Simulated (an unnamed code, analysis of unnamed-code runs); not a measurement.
**Local vibrational mode of the U centre (hydride ion on a halide site) in LiF (PBE)**

Aim: the local vibrational mode of the U centre (hydride ion on a halide site) in LiF, to be set beside the measurement. Set-up: PBE, 32-site cell, PBE lattice, 420 eV, k: the single point 1/4 1/4 1/4, charge +1. The model is a cell of 32 host atoms with 1 F taken out and 1 H put in. The frequencies come from force constants among the defect atom and its neighbours, with the masses of the isotopes named.

What was measured. Threefold local mode of H-: 1024 cm⁻¹, by infrared absorption (4.2-77 K) (quoted in “Electronic Absorption and Internal and External Vibrational Data of Atomic and Molecular Ions Doped in Alkali Halide Crystals (NSRDS-NBS 52)”, 1974, S. C. Jain, A. V. R. Warrier, S. K. Agarwal, quoting earlier work (1969)). Threefold local mode of D-: 746 cm⁻¹, by infrared absorption (4.2-77 K) (quoted in “Electronic Absorption and Internal and External Vibrational Data of Atomic and Molecular Ions Doped in Alkali Halide Crystals (NSRDS-NBS 52)”, 1974, S. C. Jain, A. V. R. Warrier, S. K. Agarwal, quoting earlier work (1969)).

Method: plane-wave PAW DFT, PBE; relaxation of all atoms of a defect supercell, in the unnamed code.

### Step 1. The structure

The cell holds 32 atoms: 16 Li, 15 F and 1 H. Its edges and angles: a = 7.044 Å, b = 7.044 Å, c = 7.044 Å, α = 109.5°, β = 109.5°, γ = 109.5°. It derives from LiF (space group Fm-3m). Nearest the centre at fractional (0.500, 0.500, 0.500): H27 at 0.00 Å, Li16 at 2.03 Å, Li15 at 2.03 Å, Li6 at 2.03 Å, Li7 at 2.03 Å, Li12 at 2.03 Å, Li10 at 2.03 Å, F21 at 2.88 Å. The cell carries charge +1.

The host's primitive cell comes from a first run (plane-wave PAW DFT, PBE; relaxation of the host's cell and atoms): vectors of 2.876, 2.876 and 2.876 Å. That is 8.41 Å³ an atom, 2.9 % over the diffraction cell's volume. The supercell is built on it.

### Step 2. Relaxation, charge +1

Every later number rests on the structure around the defect, so the atoms are relaxed at the host's lattice first.

File relax/input.yaml:

```yaml
relax:
  f_tol: 0.01
  max_steps: 80
  escape_saddle: false
crystal:
  lattice:
    - [-4.06712876, 4.06712876, 4.06712876]
    - [4.06712876, -4.06712876, 4.06712876]
    - [4.06712876, 4.06712876, -4.06712876]
  atoms:
    - { symbol: Li, position: [0.0, 0.0, 0.0] }
    - { symbol: Li, position: [0.0, 0.25, 0.75] }
    - { symbol: Li, position: [0.0, 0.5, 0.5] }
    - { symbol: Li, position: [0.0, 0.75, 0.25] }
    - { symbol: Li, position: [0.25, 0.0, 0.75] }
    - { symbol: Li, position: [0.25, 0.25, 0.5] }
    - { symbol: Li, position: [0.25, 0.5, 0.25] }
    - { symbol: Li, position: [0.25, 0.75, 0.0] }
    - { symbol: Li, position: [0.5, 0.0, 0.5] }
    - { symbol: Li, position: [0.5, 0.25, 0.25] }
    - { symbol: Li, position: [0.5, 0.5, 0.0] }
    - { symbol: Li, position: [0.5, 0.75, 0.75] }
    - { symbol: Li, position: [0.75, 0.0, 0.25] }
    - { symbol: Li, position: [0.75, 0.25, 0.0] }
    - { symbol: Li, position: [0.75, 0.5, 0.75] }
    - { symbol: Li, position: [0.75, 0.75, 0.5] }
    - { symbol: F, position: [0.0, 0.0, 0.5] }
    - { symbol: F, position: [0.0, 0.25, 0.25] }
    - { symbol: F, position: [0.0, 0.5, 0.0] }
    - { symbol: F, position: [0.0, 0.75, 0.75] }
    - { symbol: F, position: [0.25, 0.0, 0.25] }
    - { symbol: F, position: [0.25, 0.25, 0.0] }
    - { symbol: F, position: [0.25, 0.5, 0.75] }
    - { symbol: F, position: [0.25, 0.75, 0.5] }
    - { symbol: F, position: [0.5, 0.0, 0.0] }
    - { symbol: F, position: [0.5, 0.25, 0.75] }
    - { symbol: H, position: [0.5, 0.5, 0.5] }
    - { symbol: F, position: [0.5, 0.75, 0.25] }
    - { symbol: F, position: [0.75, 0.0, 0.75] }
    - { symbol: F, position: [0.75, 0.25, 0.5] }
    - { symbol: F, position: [0.75, 0.5, 0.25] }
    - { symbol: F, position: [0.75, 0.75, 0.0] }
total_charge: 1
basis:
  ecutwfc: 420
  xc_grid: 2
hamiltonian:
  xc: pbe
kpoints:
  mp_grid: { grid: [1, 1, 1], shift: [0.25, 0.25, 0.25] }
magnetization:
  spin_polarized: true
  initial_magnetization: 1
  spin_locking: { lock_magnetization: hard }
scf:
  occupations: { method: fermi_dirac, width: 0.01 }
  max_iter: 100
output:
  forces: true
checkpoint:
  write: "../relax.run"
  compress: false
  write_wavefunctions: true
  write_every: 100000
```

Started as:

```
$ dft run input.yaml --threads 2 --pin off --max-ram 3768MiB --backend cpu --events-out ev --progress --plain --runs-dir out
```

Numbers of over 12 decimals in the logs are rounded to 6 here.

The program printed:

```text
[... repeated set-up lines and file paths are left out, and long positions are rounded to six places ...]
Engine: dft, aarch64-unknown-linux-gnu
Pseudopotentials: kind: paw
Pseudopotential: Li, paw, valence charge 3, recommended cutoff 420 eV (normal), Li.paw
Pseudopotential: F, paw, valence charge 7, recommended cutoff 420 eV (normal), F.paw
Pseudopotential: H, paw, valence charge 1, recommended cutoff 420 eV (normal), H.paw
Functional definition: PBE
  parameter kappa = 0.804
  parameter beta = 0.066725
  exchange = pbe_x(kappa = kappa, mu = beta*pi^2/3)
  correlation = pbe_c(beta = beta)
Crystal: 32 atoms, lattice volume = 269.106 Å³
Basis set: ecut = 420 eV, 5281 PW (Γ), exchange–correlation on 96×96×96 points (8 copies of the dense FFT grid, shifted against one another)
Bands: 109, of which v1, the nominal top of the filled ones, is band 77 counted from 1 (76 counted from 0)
Symmetry: 48 space group operations
Space group: Im-3m (ITA 229), of the structure as read, at distance tolerance 6.5e-5 Å
Magnetic group: BNS 229.140 (UNI 1642), of the structure as read, at distance tolerance 6.5e-5 Å
k-points: 1
Non-local potential: Li, projectors of the file, l = 0: 3, l = 1: 2, l = 2: 1
Non-local potential: F, projectors of the file, l = 0: 2, l = 1: 2, l = 2: 1
Non-local potential: H, projectors of the file, l = 0: 2, l = 1: 1
PAW form: soft (Blöchl's): semilocal exchange-correlation on the pseudo side does not see the compensation charge
PAW one-centre angular grid: Li, 110 points (default); XC on 64 Gauss nodes
PAW one-centre angular grid: F, 110 points (default); XC on 64 Gauss nodes
PAW one-centre angular grid: H, 110 points (default); XC on 64 Gauss nodes
Initial density: superposition of atomic densities (chi_scale 0.1, normalization cell, long waves kept (reshape's long-wave potential 0.28 eV rms))
Starting moments: Σ|m| = 1 μB on 32 of 32 sites
Initial wavefunctions: pseudopotential atomic-orbital guess
Functional: x = pbe(κ = 0.804, μ = 0.219515), c = pbe(β = 0.066725)
SCF iter   1: F=—  HF=-15465.442819 eV  |F-HF|=—  |Δ(HF+E_count)|=         —  Δρ=3.63e-2 (↑2.85e-2 ↓3.63e-2)  dr2=8.37e0  dr2_m=8.11e-2  M=1.000 μB ∫|m|=1.006 μB  β_m=0.30  ethr=3.10e-3  ⟨swp⟩=5.0  Hψ=856  notcnv=0  defer=34
preconditioner: auto → Resta (q_TF=auto, 2.483 Å⁻¹)  ε∞=2.7  [insulator: Δε(μ)=8.647 eV  Ē_g=18.866 eV  σ=0.010 eV  W_gap=0.75  n_scr=78 (ndim 8)  ℏωp=24.9 eV  f_vac=0.000  D(μ)=78.27/eV (n_scr^D=1744)  ε∞_Penn≈2.7]
spin=Collinear: Resta preconditioning applied to the charge; magnetization (m = ρ↑ − ρ↓) channel mixes plain (no charge-response kernel on spin).
SCF iter   2: F=—  HF=-15465.178721 eV  |F-HF|=—  |Δ(HF+E_count)|=   2.64e-1  Δρ=2.69e-2 (↑2.09e-2 ↓2.69e-2)  dr2=2.90e0  dr2_m=2.33e-1  M=1.000 μB ∫|m|=1.027 μB  β_m=0.40  ethr=3.10e-3  ⟨swp⟩=2.0  Hψ=266  notcnv=0  defer=50
SCF iter   3: F=—  HF=-15465.405862 eV  |F-HF|=—  |Δ(HF+E_count)|=   2.27e-1  Δρ=1.72e-2 (↑1.38e-2 ↓1.72e-2)  dr2=1.28e0  dr2_m=1.10e-1  M=1.000 μB ∫|m|=1.029 μB  β_m=0.62  ethr=1.89e-3  ⟨swp⟩=2.0  Hψ=228  notcnv=0  defer=50
SCF iter   4: F=—  HF=-15465.637136 eV  |F-HF|=—  |Δ(HF+E_count)|=   2.31e-1  Δρ=4.19e-3 (↑4.06e-3 ↓4.19e-3)  dr2=1.16e-1  dr2_m=4.53e-3  M=1.000 μB ∫|m|=1.044 μB  β_m=0.61  ethr=8.35e-4  ⟨swp⟩=3.0  Hψ=388  notcnv=0  defer=50
SCF iter   5: F=—  HF=-15465.643990 eV  |F-HF|=—  |Δ(HF+E_count)|=   6.85e-3  Δρ=1.33e-3 (↑1.01e-3 ↓1.33e-3)  dr2=1.76e-2  dr2_m=9.29e-4  M=1.000 μB ∫|m|=1.048 μB  β_m=0.76  ethr=7.58e-5  ⟨swp⟩=2.0  Hψ=280  notcnv=0  defer=50
SCF iter   6: F=—  HF=-15465.648885 eV  |F-HF|=—  |Δ(HF+E_count)|=   4.89e-3  Δρ=6.36e-4 (↑3.05e-4 ↓6.36e-4)  dr2=1.96e-3  dr2_m=2.12e-4  M=1.000 μB ∫|m|=1.046 μB  β_m=0.70  ethr=1.15e-5  ⟨swp⟩=2.5  Hψ=359  notcnv=0  defer=50
SCF iter   7: F=—  HF=-15465.648659 eV  |F-HF|=—  |Δ(HF+E_count)|=   2.25e-4  Δρ=4.05e-4 (↑1.09e-4 ↓4.05e-4)  dr2=7.47e-4  dr2_m=9.59e-5  M=1.000 μB ∫|m|=1.046 μB  β_m=0.85  ethr=1.28e-6  ⟨swp⟩=2.0  Hψ=274  notcnv=0  defer=50
SCF iter   8: F=—  HF=-15465.648643 eV  |F-HF|=—  |Δ(HF+E_count)|=   1.66e-5  Δρ=1.95e-4 (↑3.75e-5 ↓1.95e-4)  dr2=2.18e-4  dr2_m=2.74e-5  M=1.000 μB ∫|m|=1.047 μB  β_m=0.88  ethr=4.88e-7  ⟨swp⟩=2.0  Hψ=269  notcnv=0  defer=50
SCF iter   9: F=—  HF=-15465.648635 eV  |F-HF|=—  |Δ(HF+E_count)|=   8.35e-6  Δρ=1.09e-4 (↑9.86e-6 ↓1.09e-4)  dr2=6.26e-5  dr2_m=7.52e-6  M=1.000 μB ∫|m|=1.047 μB  β_m=0.94  ethr=1.43e-7  ⟨swp⟩=2.0  Hψ=240  notcnv=0  defer=50
SCF iter  10: F=-15465.648633 eV  HF=-15465.648633 eV  |F-HF|=1.37e-7  |Δ(HF+E_count)|=   1.90e-6  Δρ=5.36e-6 (↑5.20e-6 ↓5.36e-6)  dr2=1.59e-7  dr2_m=5.34e-9  M=1.000 μB ∫|m|=1.047 μB  ethr=1.63e-9  ⟨swp⟩=2.0  Hψ=610  notcnv=0
SCF 1 converged in 10 iterations: F = -15465.648633 eV  dr2 = 1.59e-7
  greatest PAW one-centre occupation: 1.000 electrons in one spin orbital (limit 2), on the Li atom at site 15 (counted from 0), in its partial waves of l = 0
relax step   1: F+E_penalty+E_count = -15465.64863280 eV  Δ(F+E_penalty+E_count) = +0.000e0 eV  max|allowed force component| = 1.283e0 eV/Å  Δτ_max = 0.0000 Å  (10 SCF iters, dr2 threshold 2.50e-6 eV, accepted)
[... the SCF cycles and remarks between the steps are left out from here to the last step ...]
relax step   2: F+E_penalty+E_count = -15466.39893538 eV  Δ(F+E_penalty+E_count) = -7.503e-1 eV  max|allowed force component| = 6.319e-1 eV/Å  Δτ_max = 0.1059 Å  (6 SCF iters, dr2 threshold 1.00e-4 eV, accepted)
relax step   3: F+E_penalty+E_count = -15466.58229819 eV  Δ(F+E_penalty+E_count) = -1.834e-1 eV  max|allowed force component| = 1.178e-1 eV/Å  Δτ_max = 0.0963 Å  (6 SCF iters, dr2 threshold 2.50e-5 eV, accepted)
relax step   4: F+E_penalty+E_count = -15466.58788694 eV  Δ(F+E_penalty+E_count) = -5.589e-3 eV  max|allowed force component| = 8.542e-4 eV/Å  Δτ_max = 0.0138 Å  (5 SCF iters, dr2 threshold 8.67e-7 eV, accepted)
iter 1 solved again at ethr=2.69e-10 eV; its pass at ethr=3.10e-3 eV (dr2=4.11e-7 eV) is discarded
SCF iter   1: F=—  HF=-15466.587887 eV  |F-HF|=—  |Δ(HF+E_count)|=         —  Δρ=8.38e-6 (↑8.28e-6 ↓8.38e-6)  dr2=4.09e-7  dr2_m=2.11e-9  M=1.000 μB ∫|m|=1.035 μB  β_m=0.30  ethr=2.69e-10  ⟨swp⟩=1.0  Hψ=610  notcnv=0  defer=54
SCF iter   2: F=—  HF=-15466.587887 eV  |F-HF|=—  |Δ(HF+E_count)|=   2.46e-8  Δρ=4.09e-6 (↑4.09e-6 ↓3.89e-6)  dr2=1.04e-7  dr2_m=1.37e-9  M=1.000 μB ∫|m|=1.035 μB  β_m=0.42  ethr=2.68e-10  ⟨swp⟩=2.0  Hψ=238  notcnv=0  defer=54
SCF iter   3: F=-15466.587887 eV  HF=-15466.587887 eV  |F-HF|=2.83e-8  |Δ(HF+E_count)|=   5.46e-8  Δρ=1.95e-6 (↑1.95e-6 ↓1.68e-6)  dr2=2.78e-8  dr2_m=5.42e-10  M=1.000 μB ∫|m|=1.035 μB  ethr=6.54e-11  ⟨swp⟩=3.0  Hψ=470  notcnv=0
SCF 5 converged in 3 iterations: F = -15466.587887 eV  dr2 = 2.78e-8
relax step   5: F+E_penalty+E_count = -15466.58788713 eV  Δ(F+E_penalty+E_count) = -1.909e-7 eV  max|allowed force component| = 8.294e-4 eV/Å  Δτ_max = 0.0000 Å  (3 SCF iters, accepted)
NSCF: frozen V_eff on 1 k-points
the band table was solved once a step of the walk had ended and its energy, with any forces and stress, was formed, with the checks that follow a solve (1080 applications of the Hamiltonian). They found nothing against the state; [...]
SCF converged after 3 iterations
Magnetization: 1.0000 μB (77.0000 up, 76.0000 down)
Absolute magnetization: 1.0351 μB (∫|ρ↑−ρ↓|, with the PAW one-centre terms)
Spin contamination: 0.0016 ħ² per cell (⟨S²⟩ above its minimum at these occupations)
Per-site moments (μB) at R_I (Å): [(-0.000140589, 0.839038), (0.000351251, 0.83884530675), (-0.000140589, 0.839038), [... 29 left out ...]
Free energy (F): -15466.587887 eV
Harris-Foulkes:  -15466.587887 eV  (|F-HF|=2.83e-8)
Internal energy: -15466.587887 eV  (E = F + TS)
E sigma→0 (E₀):  -15466.587887 eV
Fermi energy:    2.106643 (↑ 5.424674, ↓ 2.105365) eV
--- Per-component energies (eV) ---
  E_band       = -1900.486015
  E_kinetic    = 3478.858782
  E_local      = -10288.768023  (includes V_loc(G=0)·N_el)
  E_nonlocal   = 571.635826
  E_hartree    = 3657.688032
  E_xc         = -1388.205685
  E_vxc        = -1780.504308  (∫ρ·V_xc dr)
  E_paw        = -3346.546486  (= ΣΔE_a)
  E_vpaw       = -1197.119165  (= ΣTr[D̂ρ^β])
  E_aug_tail   = 0.031897  (compensation charges beyond the density's cutoff)
  E_ewald      = -8151.282231
  E_smearing   = -0.000000  (= −TS)
  E_closure    = 0.000000  (closes the sum)
  E_deformation_potential = 14.895230  (in the stress; not in F)
  Σ components = -15466.587887   (vs F -15466.587887, Δ=0.00e0)
--- Forces (eV/Å), atoms counted from 1 ---
  atom   1  Li     0.00000000    -0.00000000    -0.00000000
  atom   2  Li     0.00000000     0.00000000    -0.00000000
  atom   3  Li     0.00000000    -0.00000000     0.00000000
  atom   4  Li     0.00000000    -0.00000000     0.00000000
  atom   5  Li     0.00000000    -0.00000000     0.00000000
  atom   6  Li     0.00000000    -0.00000000     0.00038159
  atom   7  Li     0.00000000     0.00038159     0.00000000
  atom   8  Li     0.00000000    -0.00000000    -0.00000000
  atom   9  Li     0.00000000    -0.00000000     0.00000000
  atom  10  Li     0.00038159    -0.00000000    -0.00000000
  atom  11  Li     0.00000000    -0.00000000     0.00000000
  atom  12  Li    -0.00038159     0.00000000    -0.00000000
  atom  13  Li     0.00000000    -0.00000000     0.00000000
  atom  14  Li     0.00000000     0.00000000     0.00000000
  atom  15  Li    -0.00000000    -0.00038159    -0.00000000
  atom  16  Li    -0.00000000     0.00000000    -0.00038159
  atom  17  F      0.00000000    -0.00000000    -0.00000000
  atom  18  F     -0.00000000     0.00082940     0.00082940
  atom  19  F      0.00000000    -0.00000000    -0.00000000
  atom  20  F      0.00000000    -0.00082940    -0.00082940
  atom  21  F      0.00082940     0.00000000     0.00082940
  atom  22  F      0.00082940     0.00082940     0.00000000
  atom  23  F     -0.00082940    -0.00000000     0.00082940
  atom  24  F     -0.00082940     0.00082940    -0.00000000
  atom  25  F      0.00000000     0.00000000    -0.00000000
  atom  26  F      0.00000000    -0.00082940     0.00082940
  atom  27  H      0.00000000    -0.00000000     0.00000000
  atom  28  F     -0.00000000     0.00082940    -0.00082940
  atom  29  F     -0.00082940    -0.00000000    -0.00082940
  atom  30  F      0.00082940    -0.00082940    -0.00000000
  atom  31  F      0.00082940     0.00000000    -0.00082940
  atom  32  F     -0.00082940    -0.00082940    -0.00000000
  max |Σ_I F_I| component: 1.08e-18 eV/Å
--- Band table (eV) ---
  k-point 0 ↑: bands = ["-40.3449", "-40.3449", "-40.3449", "-40.3234", [... 101 left out ...] "17.9648", "17.9648", "17.9648", "17.9877"]
  k-point 0 ↓: bands = ["-40.3445", "-40.3445", "-40.3445", "-40.3231", [... 101 left out ...] "18.0153", "18.0153", "18.0153", "18.0932"]
--- Relaxed structure (5 steps of the walk, 5 accepted, 0 SCFs on fresh bases) ---
  F+E_penalty+E_count = -15466.58788713 eV   max|allowed force component| = 8.294e-4 eV/Å
  atoms:
    - { symbol: Li, position: [-5.2815528619676775e-19, -4.531805610268799e-19, -3.6820920583433984e-19] }
    - { symbol: Li, position: [0.0, 0.250000, 0.75] }
    - { symbol: Li, position: [-5.281552861967676e-19, 0.5, 0.5] }
    - { symbol: Li, position: [0.0, 0.75, 0.250000] }
    - { symbol: Li, position: [0.250000, 0.0, 0.75] }
    - { symbol: Li, position: [0.226848, 0.226848, 0.5] }
    - { symbol: Li, position: [0.226848, 0.5, 0.226848] }
    - { symbol: Li, position: [0.250000, 0.75, 0.0] }
    - { symbol: Li, position: [0.5, -4.5318056102687995e-19, 0.5] }
    - { symbol: Li, position: [0.5, 0.226848, 0.226848] }
    - { symbol: Li, position: [0.5, 0.5, -3.6820920583433984e-19] }
    - { symbol: Li, position: [0.500000, 0.773152, 0.773152] }
    - { symbol: Li, position: [0.75, 0.0, 0.250000] }
    - { symbol: Li, position: [0.75, 0.250000, 0.0] }
    - { symbol: Li, position: [0.773152, 0.500000, 0.773152] }
    - { symbol: Li, position: [0.773152, 0.773152, 0.5] }
    - { symbol: F, position: [0.0, 0.0, 0.5] }
    - { symbol: F, position: [0.007582, 0.253791, 0.253791] }
    - { symbol: F, position: [0.0, 0.5, 0.0] }
    - { symbol: F, position: [-0.007582, 0.746209, 0.746209] }
    - { symbol: F, position: [0.253791, 0.007582, 0.253791] }
    - { symbol: F, position: [0.253791, 0.253791, 0.007582] }
    - { symbol: F, position: [0.253791, 0.500000, 0.746209] }
    - { symbol: F, position: [0.253791, 0.746209, 0.500000] }
    - { symbol: F, position: [0.5, 0.0, 0.0] }
    - { symbol: F, position: [0.500000, 0.253791, 0.746209] }
    - { symbol: H, position: [0.5, 0.5, 0.5] }
    - { symbol: F, position: [0.500000, 0.746209, 0.253791] }
    - { symbol: F, position: [0.746209, -0.007582, 0.746209] }
    - { symbol: F, position: [0.746209, 0.253791, 0.500000] }
    - { symbol: F, position: [0.746209, 0.500000, 0.253791] }
    - { symbol: F, position: [0.746209, 0.746209, -0.007582] }
```

Elapsed: 22 s, on 2 threads of Arm Neoverse N1, shared host; peak memory 0.59 GiB; 41 s of CPU time.

The run converged, but on settings that a careful run would not use, so its numbers are not the defect's.

(Part 1 of 2 ends here.)

[Logs are printed without paths, hosts, clocks, repeated set-up lines and the standing remarks that a program may print on its own settings, such as how far it seeks lower states.]

[Hosts, paths, dates, database ids (printed as entryN), source tags and the programs' standing remarks are cut or masked in the printed files.]

[For some hosts the program warned that the k-mesh of the response run may be too coarse for force constants and the static dielectric constant; such warnings are not shown here.]
